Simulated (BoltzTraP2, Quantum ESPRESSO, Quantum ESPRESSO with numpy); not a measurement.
**Carriers in NaCl**

How do electrons and holes move in NaCl? Find the band edges, their curvature and the transport coefficients against doping.

Main program and level: Quantum ESPRESSO 7.5; DFT PBE, scalar-relativistic, plane waves, PseudoDojo norm-conserving pseudopotentials.

Most raw output is cut from this account.

The database entry behind the starting cell differs from later determinations by our own check (an axis about 0.4 % short against later determinations), so it need not match the best structure at ambient conditions.

**1. The starting structure**

Symmetry: Fm-3m, No. 225, cubic system. Conventional cell: a = 5.620 Å, b = 5.620 Å, c = 5.620 Å, α = 90.00°, β = 90.00°, γ = 90.00°. Nearest to Na lie 6 Cl at 2.81 Å. Nearest to Cl lie 6 Na at 2.81 Å. Farther neighbours and most contacts between anions are not listed.

**2. A first look on a coarse mesh**

A coarse mesh with broad smearing shows cheaply whether there is a gap and how far the cell is from rest. The later settings follow from it.

The input, probe.in:

```
 &control
    calculation='scf',
    prefix='x',
    outdir='./tmp',
    pseudo_dir='./pseudo',
    tprnfor=.true.,
    tstress=.true.,
    verbosity='high',
 /
 &system
    ibrav=0,
    nat=2,
    ntyp=2,
    ecutwfc=88.0,
    occupations='smearing',
    smearing='gaussian',
    degauss=0.01,
 /
 &electrons
    conv_thr=1.0d-07,
    mixing_beta=0.7,
    electron_maxstep=100,
 /
ATOMIC_SPECIES
 Na     22.9898  Na.upf
 Cl     35.4500  Cl.upf
CELL_PARAMETERS angstrom
     0.000000000    2.810000000    2.810000000
     2.810000000    0.000000000    2.810000000
     2.810000000    2.810000000    0.000000000
ATOMIC_POSITIONS crystal
 Na     0.000000000   0.000000000   0.000000000
 Cl     0.500000000   0.500000000   0.500000000
K_POINTS automatic
 6 6 6 0 0 0
```

Launch:

```sh
OMP_NUM_THREADS=1 mpirun -n 8 pw.x -nk 8 -in probe.in > probe.out
```

The job ended after 2.2 s (8 MPI ranks of Arm Neoverse V2, shared host; peak memory 0.08 GiB).

Numbers from this step:

* free energy: -1693.8083 eV
* energy per atom: -846.9042 eV
* volume per atom: 22.19 Å³
* pressure: 1.081 GPa
* gap on the ground-state mesh: 5.149 eV

The cell starts compressed (1.1 GPa), and the mesh shows a gap of 5.15 eV.

**3. Ground state**

The self-consistent density of the unstrained cell, on which its band runs build.

scf.in, as its differences from probe.in of step 2:

```diff
@@ -7,3 +7,2 @@
     tstress=.true.,
-    verbosity='high',
  /
@@ -14,8 +13,7 @@
     ecutwfc=88.0,
-    occupations='smearing',
-    smearing='gaussian',
-    degauss=0.01,
+    occupations='fixed',
+    nbnd=10,
  /
  &electrons
-    conv_thr=1.0d-07,
+    conv_thr=1.0d-12,
     mixing_beta=0.7,
@@ -34,2 +32,2 @@
 K_POINTS automatic
- 6 6 6 0 0 0
+ 8 8 8 0 0 0
```

Launch:

```sh
OMP_NUM_THREADS=1 mpirun -n 8 pw.x -nk 8 -in scf.in > scf.out
```

It took 4.2 s on 8 MPI ranks; peak memory 0.08 GiB; 33 s of CPU time.

This step gave:

| Item | Value |
| --- | --- |
| free energy | -1693.8084 eV |
| pressure | 1.070 GPa |
| gap on the ground-state mesh | 5.150 eV |

At this level the gap is 5.15 eV on the k-mesh of the self-consistent run, which can miss the band edges.

**4. Band mesh and path**

Transport needs the bands over the whole zone. They are solved at fixed density on 20×20×20 points, with empty bands.

The input, nscf.in:

```
 &control
  verbosity = 'high'
    calculation='nscf',
    prefix='x',
    outdir='./tmp',
    pseudo_dir='./pseudo',
 /
 &system
  nbnd = 16
    ibrav=0,
    nat=2,
    ntyp=2,
    ecutwfc=88.0,
    occupations='fixed',
 /
 &electrons
  diago_full_acc = .true.
  diago_thr_init = 1.0d-9
    conv_thr=1.0d-12,
    mixing_beta=0.7,
    electron_maxstep=100,
 /
ATOMIC_SPECIES
 Na     22.9898  Na.upf
 Cl     35.4500  Cl.upf
CELL_PARAMETERS angstrom
     0.000000000    2.810000000    2.810000000
     2.810000000    0.000000000    2.810000000
     2.810000000    2.810000000    0.000000000
ATOMIC_POSITIONS crystal
 Na     0.000000000   0.000000000   0.000000000
 Cl     0.500000000   0.500000000   0.500000000
K_POINTS automatic
 20 20 20 0 0 0
```

Launch:

```sh
OMP_NUM_THREADS=1 mpirun -n 8 pw.x -nk 8 -in nscf.in > nscf.out
```

Elapsed: 19 s, on 8 MPI ranks; peak memory 0.08 GiB.

This step gave:

- gap on the band mesh: 5.150 eV

**5. Curvature at the band edges**

Central differences along 13 directions give the curvature at each extremum. Two step lengths are used, which the caption names.

bands.in, as its differences from nscf.in of step 4:

```diff
@@ -2,3 +2,3 @@
   verbosity = 'high'
-    calculation='nscf',
+    calculation='bands',
     prefix='x',
@@ -32,3 +32,12 @@
  Cl     0.500000000   0.500000000   0.500000000
-K_POINTS automatic
- 20 20 20 0 0 0
+K_POINTS crystal
+ 106
+   0.000000000  0.000000000  0.000000000 1
+   0.000000000  0.003577803  0.003577803 1
+   0.003577803  0.000000000  0.003577803 1
+   0.003577803  0.003577803  0.000000000 1
+   0.002529889  0.002529889  0.005059778 1
+  -0.002529889  0.002529889  0.000000000 1
+   0.002529889  0.005059778  0.002529889 1
+  -0.002529889  0.000000000  0.002529889 1
+      [... 98 more points cut here ...]
```

Launch:

```sh
OMP_NUM_THREADS=1 mpirun -n 8 pw.x -nk 8 -in bands.in > bands.out
```

Elapsed: 8.1 s, on 8 MPI ranks; peak memory 0.09 GiB.

This step gave:

* gap: 5.150 eV
* least direct gap at the extrema: 5.150 eV

Principal masses from central differences at 0.008 and 0.03 1/Å; none where several bands meet, where no mass tensor could be fitted or where the gap at the point is too small for a parabola; 0.04 and 0.08 1/Å away from Γ, where the plane-wave count jumps with k. Band extrema:

```csv
band,point,k1,k2,k3,valleys in the zone,degeneracy,E - E_VBM (eV),direct gap there (eV),m1 (m_e),m2 (m_e),m3 (m_e),DOS mass of one valley (m_e),conductivity mass (m_e),non-parabolicity (1/eV)
conduction,Γ,0,0,0,1,1,5.15,5.15,0.398,0.398,0.398,0.398,0.398,-
valence,Γ,0,0,0,1,3,0,5.15,-,-,-,-,-,-
```

Cartesian directions of the cell. Directional masses, by row:

```csv
band,point,branch from the edge,offset from the edge (eV),m along 100 (m_e),m along 010 (m_e),m along 001 (m_e),m along 110 (m_e),m along 101 (m_e),m along 011 (m_e),m along 111 (m_e)
conduction,Γ,1,0,0.398,0.398,0.398,0.398,0.398,0.398,0.398
valence,Γ,1,0,2.8,2.8,2.8,8.58,8.58,8.58,5.09
valence,Γ,2,0,2.8,2.8,2.8,2.8,2.8,2.8,5.09
valence,Γ,3,0,0.632,0.632,0.632,0.547,0.547,0.547,0.524
```

Band alignment, in eV, zero at the valence-band maximum:

```csv
,energy (eV)
conduction Γ,5.15
valence Γ,0.00
valence Γ,0.00
valence Γ,0.00
```

The refined gap is 5.150 eV, within a few meV of the value on the ground-state mesh. The valence top is threefold here, which spin–orbit coupling would split.

**6. Transport from the interpolated bands**

Boltzmann transport with one relaxation time: doping only moves the chemical potential, and τ drops out of the Seebeck and Hall coefficients.

This step: DFT PBE, scalar-relativistic, plane waves, PseudoDojo norm-conserving pseudopotentials (Quantum ESPRESSO with numpy post-processing).

This step gave:

```
hole density-of-states mass at 300 K     : 7.49 m_e, all valleys
electron density-of-states mass at 300 K : 0.403 m_e, all valleys; rough where light
gap used                                 : 5.150 eV
```

Rigid bands, constant relaxation time; rows that the mesh does not resolve are left out; x, y and z agree. Transport, by row, the first 40 of 48 rows:

```csv
T (K),"doping (cm^-3, + holes)",mu - E_VBM (eV),S x (uV/K),sigma/tau x (1/(Ω m s)),kappa_e/tau x (W/(m K s)),S² sigma/tau x (W/(m K² s)),"R_H, B along z (cm³/C)",Lorenz number (1e-8 V²/K²),conductivity mass (m_e),minority/majority carriers,mean S with tau ~ 1/DOS (uV/K)
300,-1.00e21,5.928,-13.5,5.15e19,3.76e14,9.32e9,-0.00623,2.44,0.547,1.30e-100,-4.8
300,-3.00e20,5.527,-28.2,1.82e19,1.31e14,1.45e10,-0.0208,2.4,0.465,2.40e-93,-14.8
300,-1.00e20,5.336,-56.1,6.50e18,4.51e13,2.05e10,-0.0625,2.31,0.433,1.20e-89,-34.8
300,-3.00e19,5.229,-113.1,2.03e18,1.28e13,2.60e10,-0.208,2.11,0.416,2.50e-87,-80.9
300,-1.00e19,5.175,-187.9,6.87e17,4.03e12,2.42e10,-0.624,1.96,0.41,6.00e-86,-148.6
300,-3.00e18,5.134,-283.8,2.07e17,1.17e12,1.67e10,-2.08,1.88,0.408,9.60e-85,-240.1
300,-1.00e18,5.103,-376.1,6.92e16,3.85e11,9.79e9,-6.23,1.85,0.407,9.60e-84,-330.9
300,-1.00e17,5.042,-573.4,6.92e15,3.82e10,2.28e9,-62.3,1.84,0.407,1.00e-81,-527.5
300,1.00e17,0.2209,953.6,9.06e14,5.09e9,8.24e8,71.2,1.87,3.11,1.00e-81,903.6
300,1.00e18,0.1614,755.2,9.06e15,5.09e10,5.17e9,7.12,1.87,3.11,1.00e-83,705.2
300,3.00e18,0.1329,660.6,2.72e16,1.53e11,1.19e10,2.37,1.87,3.11,1.10e-84,610.5
300,1.00e19,0.1017,556.9,9.06e16,5.10e11,2.81e10,0.712,1.87,3.11,1.00e-85,506.9
300,3.00e19,0.0729,462.6,2.72e17,1.53e12,5.81e10,0.237,1.88,3.11,1.10e-86,412.7
300,1.00e20,0.0406,359.9,9.05e17,5.13e12,1.17e11,0.071,1.89,3.11,9.50e-88,310.6
300,3.00e20,0.0089,268.3,2.71e18,1.56e13,1.95e11,0.0235,1.92,3.12,9.30e-89,220.2
300,1.00e21,-0.0336,174.8,8.92e18,5.41e13,2.73e11,0.00694,2.02,3.16,5.40e-90,129.9
600,-1.00e21,5.924,-26.9,5.13e19,7.41e14,3.73e10,-0.00623,2.4,0.549,2.70e-50,-9.8
600,-3.00e20,5.521,-55.8,1.80e19,2.49e14,5.62e10,-0.0208,2.3,0.469,2.20e-46,-31
600,-1.00e20,5.324,-105.3,6.42e18,8.19e13,7.12e10,-0.0625,2.13,0.439,3.00e-44,-70.6
600,-3.00e19,5.203,-185.1,1.99e18,2.33e13,6.81e10,-0.208,1.96,0.426,1.00e-42,-142.8
600,-1.00e19,5.127,-271.6,6.69e17,7.55e12,4.93e10,-0.625,1.88,0.421,1.30e-41,-225.9
600,-3.00e18,5.059,-372.4,2.01e17,2.24e12,2.79e10,-2.08,1.85,0.42,1.70e-40,-325.2
600,-1.00e18,5,-466.1,6.72e16,7.43e11,1.46e10,-6.25,1.84,0.419,1.60e-39,-418.5
600,-1.00e17,4.88,-664.2,6.72e15,7.42e10,2.97e9,-62.5,1.84,0.419,1.60e-37,-616.3
600,1.00e17,0.4997,1050,8.52e14,9.37e9,9.40e8,66.9,1.83,3.31,1.60e-37,991
600,1.00e18,0.3806,852,8.52e15,9.37e10,6.18e9,6.69,1.83,3.31,1.60e-39,792.6
600,3.00e18,0.3238,757.4,2.56e16,2.81e11,1.47e10,2.23,1.83,3.31,1.80e-40,697.9
600,1.00e19,0.2615,653.7,8.52e16,9.37e11,3.64e10,0.669,1.83,3.31,1.60e-41,594.2
600,3.00e19,0.2045,559.1,2.55e17,2.81e12,7.98e10,0.223,1.83,3.31,1.80e-42,499.7
600,1.00e20,0.1415,455.8,8.51e17,9.38e12,1.77e11,0.0668,1.84,3.31,1.60e-43,396.5
600,3.00e20,0.0825,362.3,2.54e18,2.82e13,3.34e11,0.0222,1.84,3.32,1.70e-44,303.3
600,1.00e21,0.013,262.7,8.41e18,9.42e13,5.80e11,0.00659,1.87,3.35,1.30e-45,204.6
900,-1.00e21,5.917,-40.2,5.10e19,1.08e15,8.24e10,-0.00624,2.35,0.553,2.30e-33,-15.4
900,-3.00e20,5.511,-81.7,1.78e19,3.51e14,1.19e11,-0.0209,2.19,0.475,1.50e-30,-48.1
900,-1.00e20,5.303,-144.6,6.30e18,1.14e14,1.32e11,-0.0626,2.02,0.447,6.30e-29,-102.6
900,-3.00e19,5.161,-233.6,1.94e18,3.31e13,1.06e11,-0.209,1.9,0.436,1.30e-27,-186.6
900,-1.00e19,5.061,-323.6,6.51e17,1.09e13,6.82e10,-0.626,1.86,0.433,1.40e-26,-274.6
900,-3.00e18,4.962,-425.6,1.96e17,3.25e12,3.55e10,-2.09,1.84,0.431,1.70e-25,-375.9
900,-1.00e18,4.875,-519.8,6.54e16,1.08e12,1.77e10,-6.26,1.84,0.431,1.60e-24,-469.9
900,-1.00e17,4.696,-718,6.54e15,1.08e11,3.37e9,-62.6,1.83,0.431,1.60e-22,-668
```

Mean of the diagonal. Table of Seebeck coefficient by p-type doping:

```csv
p-type doping (cm^-3),300 K (μV/K),600 K (μV/K),900 K (μV/K)
1.0e17,954,1050,1104
1.0e18,755,852,906
3.0e18,661,757,811
1.0e19,557,654,707
3.0e19,463,559,613
1.0e20,360,456,509
3.0e20,268,362,415
1.0e21,175,263,313
```

Density of states against energy, zero at the valence-band maximum; read off at these points:

energy (eV), density of states (states/eV/cell) and a bar:
```
   -1.500       6.26 ############################
   -1.250       1.06 #####
   -1.000       2.06 #########
   -0.750       2.75 ############
   -0.500       5.87 ##########################
   -0.300       6.64 ##############################
   -0.250       5.54 #########################
    0.000       0.40 ##
    0.250       0.00 
    0.500       0.00 
    0.750       0.00 
    1.000       0.00 
    1.250       0.00 
    1.500       0.00 
    1.750       0.00 
    2.000       0.00 
    2.250       0.00 
    2.500       0.00 
    2.750       0.00 
    3.000       0.00 
    3.250       0.00 
    3.500       0.00 
    3.750       0.00 
    4.000       0.00 
    4.250       0.00 
    4.500       0.00 
    4.750       0.00 
    5.000       0.00 
    5.250       0.02 
    5.500       0.05 
    5.750       0.08 
    6.000       0.11 #
    6.250       0.14 #
    6.500       0.17 #
```

Settings: bands on 20×20×20 points, 1607 star functions (5 a point), sums on 120×120×120; no shift of the gap.

The thermal density-of-states mass of electrons, 0.40 mₑ, agrees with 0.40 mₑ from the curvature and the valley count.

**7. Outcome**

```
gap                                                      : 5.150 eV, direct
valence-band maximum                                     : Γ
conduction-band minimum                                  : Γ
electron masses (mₑ)                                     : 0.398, 0.398, 0.398
hole masses along [100], from the top branch down (mₑ)   : 2.8, 2.8, 0.632
hole masses along [111], from the top branch down (mₑ)   : 5.09, 5.09, 0.524
Seebeck coefficient at 300 K, n-type 1e19 cm⁻³ (x, y, z) : -188, -188, -188 µV/K
Seebeck coefficient at 300 K, p-type 1e19 cm⁻³ (x, y, z) : 557, 557, 557 µV/K
```

NaCl has a direct gap of 5.15 eV at this level, from Γ to Γ, with conductivity masses of 0.40 mₑ (from the curvature) for electrons and 3.1 mₑ (thermal average) for holes. The conduction valley is nearly isotropic. The valence top is 3-fold degenerate, so holes have several branches whose masses depend on direction. At 1e20 cm⁻³ and 300 K the power factor over τ is larger for holes, by a factor of 5.7; equal relaxation times are assumed, which favours heavy bands. Between 1e17 and 1e18 cm⁻³ the Seebeck coefficient of holes falls by 198 µV/K, the (k/e) ln 10 = 198 µV/K a decade of a non-degenerate gas. Holes in wide-gap halides tend to trap themselves and hop, and such crystals are hard to dope, so the p-type rows are formal. Semilocal functionals usually give gaps that are too small, and light masses that are too light along with them. Without spin–orbit coupling the valence top is threefold; the coupling would split off one band and change the heavy-hole masses.

[Launcher and loader lines and one remark on files are left out of these logs.]

[Logs are printed without paths, hosts, clocks, repeated set-up lines and the standing remarks that a program may print on its own settings, such as how far it seeks lower states.]

[Hosts, paths, dates, database ids (printed as entryN), source tags and the programs' standing remarks are cut or masked in the printed files.]
